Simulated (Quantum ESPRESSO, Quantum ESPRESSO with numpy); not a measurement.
```cif
data_zno
_symmetry_space_group_name_H-M 'P6_3mc'
_symmetry_Int_Tables_number 186
_cell_length_a 3.2308
_cell_length_b 3.2308
_cell_length_c 5.2160
_cell_angle_alpha 90.000
_cell_angle_beta 90.000
_cell_angle_gamma 120.000
_cell_volume 47.15
loop_
_atom_site_label
_atom_site_type_symbol
_atom_site_symmetry_multiplicity
_atom_site_Wyckoff_symbol
_atom_site_fract_x
_atom_site_fract_y
_atom_site_fract_z
_atom_site_occupancy
Zn1 Zn 2 b 0.33333 0.66667 0.50005 1
O1 O 2 b 0.66667 0.33333 0.37896 1
_calc_subject 'ZnO (zincite): band edges, effective masses and transport'
_calc_method 'DFT PBEsol, scalar-relativistic, plane waves, GBRV ultrasoft pseudopotentials'
_calc_program 'Quantum ESPRESSO 7.5 and Quantum ESPRESSO with numpy post-processing'
_calc_settings_of_one_run 'cutoff 45 Ry, 9×9×6 k-mesh, fixed occupations, SCF threshold 1.00e-11 Ry'
_calc_cost '6 runs, 2.5 min in all on 4 MPI ranks of Arm Neoverse V2, shared host (the runs of this entry)'
_calc_notes 'Semilocal functionals usually give gaps that are too small, and light masses that are too light along with them.'
_calc_gap '0.722 eV, direct'
_calc_valence_band_maximum 'Γ'
_calc_conduction_band_minimum 'Γ'
_calc_electron_masses_m '0.134, 0.134, 0.137'
_calc_hole_masses_along_100_from_the_top_branch_down_m '2.57, 0.148, 2.35'
_calc_hole_masses_along_001_from_the_top_branch_down_m '2.85, 2.85, 0.149'
_calc_seebeck_coefficient_at_300_k_p_type_1e19_cm_minus3_x_y_z '434, 434, 445 µV/K'
```

[Launcher and loader lines and one remark on files are left out of these logs.]

[Logs are printed without paths, hosts, clocks, repeated set-up lines and the standing remarks that a program may print on its own settings, such as how far it seeks lower states.]

[Hosts, paths, dates, database ids (printed as entryN), source tags and the programs' standing remarks are cut or masked in the printed files.]
